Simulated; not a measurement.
# The AlP/GaP superlattice along [001]: levels across the interface

Aim: core levels and layer-resolved states across the AlP/GaP superlattice along [001].

Program: an electronic-structure code. Level of theory: DFT, PBE, plane-wave PAW, default files, scalar-relativistic. Results are calculated unless marked as measured.

## (1) The structure

The cell holds 16 atoms: 4 Al, 8 P and 4 Ga. Cell: a = 3.854 Å, b = 3.854 Å, c = 21.804 Å, α = 90.0°, β = 90.0°, γ = 90.0°. It derives from AlP and GaP. How the cell was made: superlattice; lower half AlP; upper half GaP; 8 atomic planes a side; in-plane lattice 5.4505 Å as the cubic edge. The structure's axis is c.

## (2) Relaxation

Atoms near a foreign or missing neighbour move off the ideal sites, so they are relaxed first.

The input, input.yaml:

```yaml
crystal:
  lattice:
    - [3.8540855109, 0.0, 0.0]
    - [0.0, 3.8540855109, 0.0]
    - [0.0, 0.0, 21.8041]
  atoms:
    - { symbol: Al, position: [0.0, 0.0, 0.0] }
    - { symbol: P, position: [0.5, 0.0, 0.0625060195] }
    - { symbol: Al, position: [0.5, 0.5, 0.125012039] }
    - { symbol: P, position: [0.0, 0.5, 0.1875180585] }
    - { symbol: Al, position: [0.0, 0.0, 0.250024078] }
    - { symbol: P, position: [0.5, 0.0, 0.3125300976] }
    - { symbol: Al, position: [0.5, 0.5, 0.3750361171] }
    - { symbol: P, position: [0.0, 0.5, 0.4375421366] }
    - { symbol: Ga, position: [0.0, 0.0, 0.5000481561] }
    - { symbol: P, position: [0.5, 0.0, 0.5625421366] }
    - { symbol: Ga, position: [0.5, 0.5, 0.6250361171] }
    - { symbol: P, position: [0.0, 0.5, 0.6875300976] }
    - { symbol: Ga, position: [0.0, 0.0, 0.750024078] }
    - { symbol: P, position: [0.5, 0.0, 0.8125180585] }
    - { symbol: Ga, position: [0.5, 0.5, 0.875012039] }
    - { symbol: P, position: [0.0, 0.5, 0.9375060195] }
kpoints:
  mp_grid: { grid: [6, 6, 2] }
scf:
  occupations: { method: fermi_dirac, width: 0.02 }
  n_extra_bands: 16
hamiltonian:
  xc: pbe
  pseudopotentials: { kind: paw }
output:
  forces: true
relax:
  f_tol: 0.03
  max_steps: 40
  cell: { fix: [a, b, angles] }
```

Started as:

```
$ dft run input.yaml --threads 8 --pin off --max-ram 12288MiB --backend cpu --events-out ev --progress --plain --runs-dir out
```

Numbers of over 12 decimals in the logs are rounded to 6 here.

What it wrote:

```text
Warning: the atoms were moved onto the symmetric positions of the space group found under crystal.symmetry.tolerance 1.0e-5 (fractional; no operation is sought that the atoms, as they stand in a round, miss by more than twice it, and no atom is moved by as much as it), and the run uses the moved positions. Before a round's move an operation carried an atom to 2.63e-4 Å from where it should land, the largest such dist [...]
scf.n_extra_bands = 16 over 52 filled bands (N_el = 104.0): the run solves 68 bands
Engine: dft, x86_64-unknown-linux-gnu
Pseudopotentials: kind: paw
Pseudopotential: Al, paw, valence charge 3, recommended cutoff 420 eV (normal), Al.paw
Pseudopotential: P, paw, valence charge 5, recommended cutoff 420 eV (normal), P.paw
Pseudopotential: Ga, paw, valence charge 13, recommended cutoff 420 eV (normal), Ga.paw
Functional definition: PBE
  parameter kappa = 0.804
  parameter beta = 0.066725
  exchange = pbe_x(kappa = kappa, mu = beta*pi^2/3)
  correlation = pbe_c(beta = beta)
Crystal: 16 atoms, lattice volume = 323.878 Å³
Basis set: ecut = 420 eV, 6345 PW (Γ), exchange–correlation on 54×54×300 points (8 copies of the dense FFT grid, shifted against one another)
Bands: 68, of which v1, the nominal top of the filled ones, is band 52 counted from 1 (51 counted from 0)
Symmetry: 8 space group operations
Space group: P-4m2 (ITA 115), of the structure as read, at distance tolerance 6.9e-5 Å
k-points: 20 of 72
Non-local potential: Al, projectors of the file, l = 0: 2, l = 1: 2, l = 2: 1
Non-local potential: P, projectors of the file, l = 0: 2, l = 1: 2, l = 2: 2
Non-local potential: Ga, projectors of the file, l = 0: 2, l = 1: 2, l = 2: 3, l = 3: 1
PAW form: soft (Blöchl's): semilocal exchange-correlation on the pseudo side does not see the compensation charge
PAW one-centre angular grid: Al, 110 points (default); XC on 64 Gauss nodes
PAW one-centre angular grid: P, 110 points (default); XC on 64 Gauss nodes
PAW one-centre angular grid: Ga, 590 points (default); XC on 64 Gauss nodes
Initial density: superposition of atomic densities (neutral atoms: chi_scale 0, normalization atom), corrected by the library's trained network
Initial wavefunctions: pseudopotential atomic-orbital guess
Functional: x = pbe(κ = 0.804, μ = 0.219515), c = pbe(β = 0.066725)
SCF iter   1: F=—  HF=-23335.898878 eV  |F-HF|=—  |Δ(HF+E_count)|=         —  Δρ=1.34e-3  dr2=1.03e-2  ethr=1.77e-3  ⟨swp⟩=9.2  Hψ=6693  notcnv=0  defer=18
preconditioner: auto → Resta (q_TF=auto, 2.258 Å⁻¹)  ε∞=4.0  [insulator: Δε(μ)=1.395 eV  Ē_g=12.249 eV  σ=0.020 eV  W_gap=1.00  n_scr=58 (ndim 8)  ℏωp=21.0 eV  f_vac=0.000  D(μ)=0.00/eV (n_scr^D=0)  ε∞_Penn≈4.0]
SCF iter   2: F=—  HF=-23335.889618 eV  |F-HF|=—  |Δ(HF+E_count)|=   9.26e-3  Δρ=9.25e-4  dr2=2.84e-3  ethr=9.87e-6  ⟨swp⟩=3.0  Hψ=2994  notcnv=0  defer=166
SCF iter   3: F=—  HF=-23335.889420 eV  |F-HF|=—  |Δ(HF+E_count)|=   1.98e-4  Δρ=3.54e-4  dr2=6.63e-4  ethr=2.73e-6  ⟨swp⟩=2.5  Hψ=2148  notcnv=0  defer=166
SCF iter   4: F=—  HF=-23335.889507 eV  |F-HF|=—  |Δ(HF+E_count)|=   8.73e-5  Δρ=1.26e-4  dr2=6.85e-5  ethr=6.37e-7  ⟨swp⟩=2.9  Hψ=2170  notcnv=0  defer=166
SCF iter   5: F=—  HF=-23335.889390 eV  |F-HF|=—  |Δ(HF+E_count)|=   1.18e-4  Δρ=4.80e-5  dr2=7.24e-6  ethr=6.59e-8  ⟨swp⟩=2.0  Hψ=2182  notcnv=0  defer=166
SCF iter   6: F=—  HF=-23335.889402 eV  |F-HF|=—  |Δ(HF+E_count)|=   1.18e-5  Δρ=9.42e-6  dr2=4.54e-7  ethr=6.96e-9  ⟨swp⟩=2.0  Hψ=2210  notcnv=0  defer=166
SCF iter   7: F=—  HF=-23335.889402 eV  |F-HF|=—  |Δ(HF+E_count)|=   3.73e-7  Δρ=4.71e-6  dr2=4.81e-8  ethr=9.62e-11  ⟨swp⟩=5.1  Hψ=4921  notcnv=0
SCF iter   8: F=-23335.889402 eV  HF=-23335.889402 eV  |F-HF|=3.09e-9  |Δ(HF+E_count)|=   3.11e-8  Δρ=1.78e-6  dr2=7.35e-9  ethr=4.62e-11  ⟨swp⟩=4.0  Hψ=4543  notcnv=0
SCF 1 converged in 8 iterations: F = -23335.889402 eV  dr2 = 7.35e-9
  greatest PAW one-centre occupation: 0.994 electrons in one spin orbital (limit 2), on the Ga atom at site 14 (counted from 0), in its partial waves of l = 2
relax step   1: F+E_penalty+E_count = -23335.88940191 eV  Δ(F+E_penalty+E_count) = +0.000e0 eV  max|allowed force component| = 6.310e-2 eV/Å  Δτ_max = 0.0000 Å  P = +2.646 GPa  Ω = 323.878 Å³  fix = [a, b, alpha, beta, gamma]  reactions: a +2.697, b +2.697 GPa  (8 SCF iters, dr2 threshold 1.00e-7 eV, accepted)
Crystal: 16 atoms, lattice volume = 329.471 Å³
Basis set: ecut = 420 eV, 6475 PW (Γ), exchange–correlation on 54×54×300 points (8 copies of the dense FFT grid, shifted against one another)
Initial density: handed on by an earlier stage of this run
Initial wavefunctions: those handed on with the density
iter 1 solved again at ethr=5.89e-6 eV; its pass at ethr=3.10e-3 eV (dr2=6.12e-3 eV) is discarded
SCF iter   1: F=—  HF=-23335.937406 eV  |F-HF|=—  |Δ(HF+E_count)|=         —  Δρ=1.21e-3  dr2=6.18e-3  ethr=5.89e-6  ⟨swp⟩=4.9  Hψ=7078  notcnv=0  defer=5
preconditioner: auto → Resta (q_TF=auto, 2.251 Å⁻¹)  ε∞=3.9  [insulator: Δε(μ)=1.436 eV  Ē_g=12.186 eV  σ=0.020 eV  W_gap=1.00  n_scr=58 (ndim 8)  ℏωp=20.9 eV  f_vac=0.000  D(μ)=0.00/eV (n_scr^D=0)  ε∞_Penn≈3.9]
SCF iter   2: F=—  HF=-23335.936615 eV  |F-HF|=—  |Δ(HF+E_count)|=   7.91e-4  Δρ=7.06e-4  dr2=2.08e-3  ethr=5.89e-6  ⟨swp⟩=1.1  Hψ=1363  notcnv=0
SCF iter   3: F=—  HF=-23335.936546 eV  |F-HF|=—  |Δ(HF+E_count)|=   6.94e-5  Δρ=1.11e-4  dr2=4.01e-5  ethr=2.00e-6  ⟨swp⟩=2.2  Hψ=1974  notcnv=0
SCF iter   4: F=—  HF=-23335.936417 eV  |F-HF|=—  |Δ(HF+E_count)|=   1.29e-4  Δρ=7.35e-5  dr2=1.30e-5  ethr=3.85e-8  ⟨swp⟩=2.0  Hψ=2467  notcnv=0
iter 5 did not close the SCF: its close was put off for the readings that it lacked (scf_convergence_deferred on its scf_iter line)
SCF iter   5: F=-23335.936410 eV  HF=-23335.936408 eV  |F-HF|=1.81e-6  |Δ(HF+E_count)|=   8.83e-6  Δρ=1.91e-5  dr2=1.24e-6  ethr=1.25e-8  ⟨swp⟩=2.0  Hψ=2420  notcnv=0
SCF iter   6: F=-23335.936411 eV  HF=-23335.936411 eV  |F-HF|=8.17e-8  |Δ(HF+E_count)|=   2.19e-6  Δρ=4.40e-6  dr2=6.08e-8  ethr=1.19e-9  ⟨swp⟩=3.1  Hψ=4886  notcnv=0
SCF 2 converged in 6 iterations: F = -23335.936411 eV  dr2 = 6.08e-8
relax step   2: F+E_penalty+E_count = -23335.93641068 eV  Δ(F+E_penalty+E_count) = -4.701e-2 eV  max|allowed force component| = 9.141e-3 eV/Å  Δτ_max = 0.0033 Å  P = +1.130 GPa  Ω = 329.471 Å³  energy of the carried Pulay correction = -1.273e-3 eV  fix = [a, b, alpha, beta, gamma]  reactions: a +1.589, b +1.589 GPa  (6 SCF iters, dr2 threshold 1.60e-6 eV, accepted)
Crystal: 16 atoms, lattice volume = 329.984 Å³
Basis set: ecut = 420 eV, 6491 PW (Γ), exchange–correlation on 54×54×300 points (8 copies of the dense FFT grid, shifted against one another)
iter 1 solved again at ethr=4.61e-8 eV; its pass at ethr=3.10e-3 eV (dr2=4.79e-5 eV) is discarded
SCF iter   1: F=—  HF=-23335.936661 eV  |F-HF|=—  |Δ(HF+E_count)|=         —  Δρ=1.12e-4  dr2=5.00e-5  ethr=4.61e-8  ⟨swp⟩=3.5  Hψ=5752  notcnv=0
preconditioner: auto → Resta (q_TF=auto, 2.251 Å⁻¹)  ε∞=3.9  [insulator: Δε(μ)=1.438 eV  Ē_g=12.180 eV  σ=0.020 eV  W_gap=1.00  n_scr=58 (ndim 8)  ℏωp=20.8 eV  f_vac=0.000  D(μ)=0.00/eV (n_scr^D=0)  ε∞_Penn≈3.9]
SCF iter   2: F=—  HF=-23335.936654 eV  |F-HF|=—  |Δ(HF+E_count)|=   7.50e-6  Δρ=6.46e-5  dr2=1.71e-5  ethr=4.61e-8  ⟨swp⟩=1.1  Hψ=1363  notcnv=0
SCF iter   3: F=—  HF=-23335.936654 eV  |F-HF|=—  |Δ(HF+E_count)|=   2.25e-7  Δρ=1.12e-5  dr2=3.91e-7  ethr=1.64e-8  ⟨swp⟩=2.0  Hψ=2098  notcnv=0
SCF iter   4: F=—  HF=-23335.936654 eV  |F-HF|=—  |Δ(HF+E_count)|=   3.42e-7  Δρ=7.39e-6  dr2=1.41e-7  ethr=3.76e-10  ⟨swp⟩=2.0  Hψ=2493  notcnv=0
iter 5 did not close the SCF: its close was put off for the readings that it lacked (scf_convergence_deferred on its scf_iter line)
SCF iter   5: F=-23335.936654 eV  HF=-23335.936654 eV  |F-HF|=1.73e-8  |Δ(HF+E_count)|=   4.93e-8  Δρ=1.88e-6  dr2=1.15e-8  ethr=1.35e-10  ⟨swp⟩=2.0  Hψ=2394  notcnv=0
SCF iter   6: F=-23335.936654 eV  HF=-23335.936654 eV  |F-HF|=9.09e-11  |Δ(HF+E_count)|=   2.05e-8  Δρ=3.99e-7  dr2=4.12e-10  ethr=1.11e-11  ⟨swp⟩=2.1  Hψ=4497  notcnv=0
SCF 3 converged in 6 iterations: F = -23335.936654 eV  dr2 = 4.12e-10
relax step   3: F+E_penalty+E_count = -23335.93665407 eV  Δ(F+E_penalty+E_count) = -2.434e-4 eV  max|allowed force component| = 1.167e-3 eV/Å  Δτ_max = 0.0006 Å  P = +0.997 GPa  Ω = 329.984 Å³  energy of the carried Pulay correction = -1.389e-3 eV  fix = [a, b, alpha, beta, gamma]  reactions: a +1.494, b +1.494 GPa  (6 SCF iters, dr2 threshold 1.14e-7 eV, accepted)
Initial wavefunctions: pseudopotential atomic-orbital guess (no wavefunctions were taken with the density)
iter 1 solved again at ethr=7.48e-7 eV; its pass at ethr=3.10e-3 eV (dr2=7.78e-4 eV) is discarded
SCF iter   1: F=—  HF=-23335.934952 eV  |F-HF|=—  |Δ(HF+E_count)|=         —  Δρ=2.32e-4  dr2=4.02e-6  ethr=7.48e-7  ⟨swp⟩=4.0  Hψ=10038  notcnv=0
preconditioner: auto → Resta (q_TF=auto, 2.251 Å⁻¹)  ε∞=3.9  [insulator: Δε(μ)=1.439 eV  Ē_g=12.180 eV  σ=0.020 eV  W_gap=1.00  n_scr=58 (ndim 8)  ℏωp=20.8 eV  f_vac=0.000  D(μ)=0.00/eV (n_scr^D=0)  ε∞_Penn≈3.9]
SCF iter   2: F=—  HF=-23335.937369 eV  |F-HF|=—  |Δ(HF+E_count)|=   2.42e-3  Δρ=1.18e-4  dr2=1.20e-6  ethr=3.87e-9  ⟨swp⟩=2.4  Hψ=2517  notcnv=0
SCF iter   3: F=—  HF=-23335.938210 eV  |F-HF|=—  |Δ(HF+E_count)|=   8.41e-4  Δρ=1.55e-5  dr2=6.54e-8  ethr=1.15e-9  ⟨swp⟩=2.0  Hψ=2328  notcnv=0
SCF iter   4: F=—  HF=-23335.938223 eV  |F-HF|=—  |Δ(HF+E_count)|=   1.34e-5  Δρ=8.46e-7  dr2=2.19e-9  ethr=6.29e-11  ⟨swp⟩=2.0  Hψ=2428  notcnv=0
SCF iter   5: F=—  HF=-23335.938223 eV  |F-HF|=—  |Δ(HF+E_count)|=   2.10e-9  Δρ=3.92e-7  dr2=5.51e-10  ethr=2.11e-12  ⟨swp⟩=3.0  Hψ=2588  notcnv=0
SCF iter   6: F=-23335.938223 eV  HF=-23335.938223 eV  |F-HF|=3.13e-10  |Δ(HF+E_count)|=   1.54e-9  Δρ=1.44e-7  dr2=7.94e-11  ethr=1.00e-12  ⟨swp⟩=5.0  Hψ=4827  notcnv=0
SCF 4 converged in 6 iterations: F = -23335.938223 eV  dr2 = 7.94e-11
relax step   4: F+E_penalty+E_count = -23335.93822322 eV  Δ(F+E_penalty+E_count) = -1.569e-3 eV  max|allowed force component| = 1.142e-3 eV/Å  Δτ_max = 0.0000 Å  P = +1.002 GPa  Ω = 329.984 Å³  fix = [a, b, alpha, beta, gamma]  reactions: a +1.496, b +1.496 GPa  stress off target by 1.47e-2 GPa on what of the cell is left free  SCF on the basis re-selected at this cell (its energy is not comparable with the rows above)  (6 SCF iters)
basis re-selected at this cell: Δ(F+E_penalty+E_count) = -1.569e-3 eV, ΔP = +0.005 GPa vs the last step (what re-selecting the basis moved, of the pressure what is left beyond the Pulay correction that the steps carried, after the strain that the cell walked since its last selection, with what the two solves' SCF thresholds leave and, on support functions, any second-order correction that the steps lacked; it is no m [...]
SCF converged after 6 iterations
Free energy (F): -23335.938223 eV
Harris-Foulkes:  -23335.938223 eV  (|F-HF|=3.13e-10)
Internal energy: -23335.938223 eV  (E = F + TS)
E sigma→0 (E₀):  -23335.938223 eV
Fermi energy:    6.702212 eV
--- Per-component energies (eV) ---
  E_band       = -259.675137
  E_kinetic    = 1117.021376
  E_local      = -18802.954197  (includes V_loc(G=0)·N_el)
  E_nonlocal   = 2013.672938
  E_hartree    = 8984.671650
  E_xc         = -927.586250
  E_vxc        = -834.143351  (∫ρ·V_xc dr)
  E_paw        = -14381.695005  (= ΣΔE_a)
  E_vpaw       = -1722.615777  (= ΣTr[D̂ρ^β])
  E_aug_tail   = -0.000401  (compensation charges beyond the density's cutoff)
  E_ewald      = -1339.068335
  E_smearing   = -0.000000  (= −TS)
  E_closure    = -0.000000  (closes the sum)
  Σ components = -23335.938223   (vs F -23335.938223, Δ=0.00e0)
--- Forces (eV/Å), atoms counted from 1 ---
  atom   1  Al    -0.00000000     0.00000000    -0.00038082
  atom   2  P      0.00000000    -0.00000000     0.00050954
  atom   3  Al    -0.00000000     0.00000000    -0.00063773
  atom   4  P      0.00000000    -0.00000000     0.00000000
  atom   5  Al    -0.00000000     0.00000000     0.00063773
  atom   6  P      0.00000000    -0.00000000    -0.00050954
  atom   7  Al    -0.00000000     0.00000000     0.00038082
  atom   8  P      0.00000000    -0.00000000    -0.00114229
  atom   9  Ga    -0.00000000     0.00000000     0.00101890
  atom  10  P      0.00000000    -0.00000000    -0.00072089
  atom  11  Ga    -0.00000000     0.00000000     0.00058425
  atom  12  P      0.00000000    -0.00000000     0.00000000
  atom  13  Ga    -0.00000000     0.00000000    -0.00058425
  atom  14  P      0.00000000    -0.00000000     0.00072089
  atom  15  Ga    -0.00000000     0.00000000    -0.00101890
  atom  16  P      0.00000000    -0.00000000     0.00114229
  max |Σ_I F_I| component: 1.44e-16 eV/Å
--- Stress (GPa, compression-positive) ---
        1.496147       0.000000      -0.000000
        0.000000       1.496147      -0.000000
       -0.000000      -0.000000       0.014729
  P = ⅓ Tr σ = 1.0023 GPa (10.023 kbar)
--- Relaxed structure (3 steps of the walk, 3 accepted, 1 SCFs on fresh bases) ---
  F+E_penalty+E_count = -23335.93822322 eV   max|allowed force component| = 1.142e-3 eV/Å   (the final SCF, on the basis selected at the relaxed cell)
  cell:  # Å, volume = 329.9839 Å³
    - [3.8540855109, 0, 0]
    - [0, 3.8540855109, 0]
    - [0, 0, 22.215190]
  atoms:
    - { symbol: Al, position: [0, 0, -0.000168729] }
    - { symbol: P, position: [0.500000, 0, 0.062382] }
    - { symbol: Al, position: [0.500000, 0.500000, 0.124954] }
    - { symbol: P, position: [0, 0.500000, 0.187524] }
    - { symbol: Al, position: [0, 0, 0.250095] }
    - { symbol: P, position: [0.500000, 0, 0.312666] }
    - { symbol: Al, position: [0.500000, 0.500000, 0.375217] }
    - { symbol: P, position: [0, 0.500000, 0.437518] }
    - { symbol: Ga, position: [0, 0, 0.500220] }
    - { symbol: P, position: [0.500000, 0, 0.562666] }
    - { symbol: Ga, position: [0.500000, 0.500000, 0.625085] }
    - { symbol: P, position: [0, 0.500000, 0.687524] }
    - { symbol: Ga, position: [0, 0, 0.749963] }
    - { symbol: P, position: [0.500000, 0, 0.812383] }
    - { symbol: Ga, position: [0.500000, 0.500000, 0.874828] }
    - { symbol: P, position: [0, 0.500000, 0.937530] }
```

Wall time 14 s (8 threads of AMD EPYC 9B14 (Zen 4), shared host); peak memory 1.3 GiB.

Step by step:

```
step  energy less that of the first step (eV)  largest force component (eV/Å)  pressure (GPa)  volume (Å³)
   1                                   0.0000                          0.0631            2.65       323.88
   2                                  -0.0470                          0.0091            1.13       329.47
   3                                  -0.0473                          0.0012            1.00       329.98
  4*                                  -0.0488                          0.0011            1.00       329.98
```

Relaxation steps marked * repeat the geometry before them on a plane-wave basis chosen anew for their cell, so energy and pressure can jump there.

The run keeps the 8 symmetry operations that it works with, so distortions that break them were not tested.

```
     cell as run  before   after  change
           a (Å)   3.854   3.854  +0.0 %
           b (Å)   3.854   3.854  +0.0 %
           c (Å)  21.804  22.215  +1.9 %
volume (Å³/atom)   20.24   20.62  +1.9 %
```

Numbers from this step:

```
free energy         : -23335.9382 eV
Fermi energy        : 6.702 eV
gap by band count   : 1.439 eV
symmetry operations : 8
pressure            : 1.002 GPa
```

The relaxation ends with a largest force component of 0.0011 eV/Å.

(Part 1 of 5 ends here.)

[Logs are printed without paths, hosts, clocks, repeated set-up lines and the standing remarks that a program may print on its own settings, such as how far it seeks lower states.]

[Hosts, paths, dates, database ids (printed as entryN), source tags and the programs' standing remarks are cut or masked in the printed files.]

[Maps of the electrostatic potential energy from the program leave out the sawtooth potential of an applied field or a dipole correction, so their vacuum need not be flat; work functions include it.]
